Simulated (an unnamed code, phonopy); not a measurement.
Entries from a set of simulations; values are calculated unless marked as measured.

```xyz
2
Lattice="0.000 3.039 3.039 3.039 0.000 3.039 3.039 3.039 0.000" Properties=species:S:1:pos:R:3 pbc="T T T" subject="CuI (Marshite, F-43m): phonons against volume" method="DFT PBE, scalar-relativistic, plane waves, PAW" program="unnamed code and phonopy 4.10.0" settings_of_one_run="cutoff 420 eV, 8×8×8 k-mesh, fixed occupations, 4×4×4 q-mesh" cost="14 runs, 20 min in all on 4 threads of Arm Neoverse V1, shared host (the runs of this entry)" notes="The database entry behind the starting cell differs from later determinations by our own check (about 0.15 % long (mineral sample)). The program’s warnings: field response mesh resolution and phonon interpolation lacks quadrupole term. The log warns that the k-mesh is coarse for the response calculation and asks for a check on a denser one." volume_expansion_coefficient_at_300_k="74.85 1e-6/K" isothermal_bulk_modulus_at_300_k="32.61 GPa" c_p_at_300_k="25.45 J/mol-atom/K" grueneisen_parameter_at_300_k="1.722" mean_mode_grueneisen_parameter_at_300_k="1.57"
Cu    1.520    1.520    1.520
I     0.000    0.000    0.000
```

[Logs are printed without paths, hosts, clocks, repeated set-up lines and the standing remarks that a program may print on its own settings, such as how far it seeks lower states.]

[Hosts, paths, dates, database ids (printed as entryN), source tags and the programs' standing remarks are cut or masked in the printed files.]

[A step with changed settings may run another functional than the one named; its input shows which.]
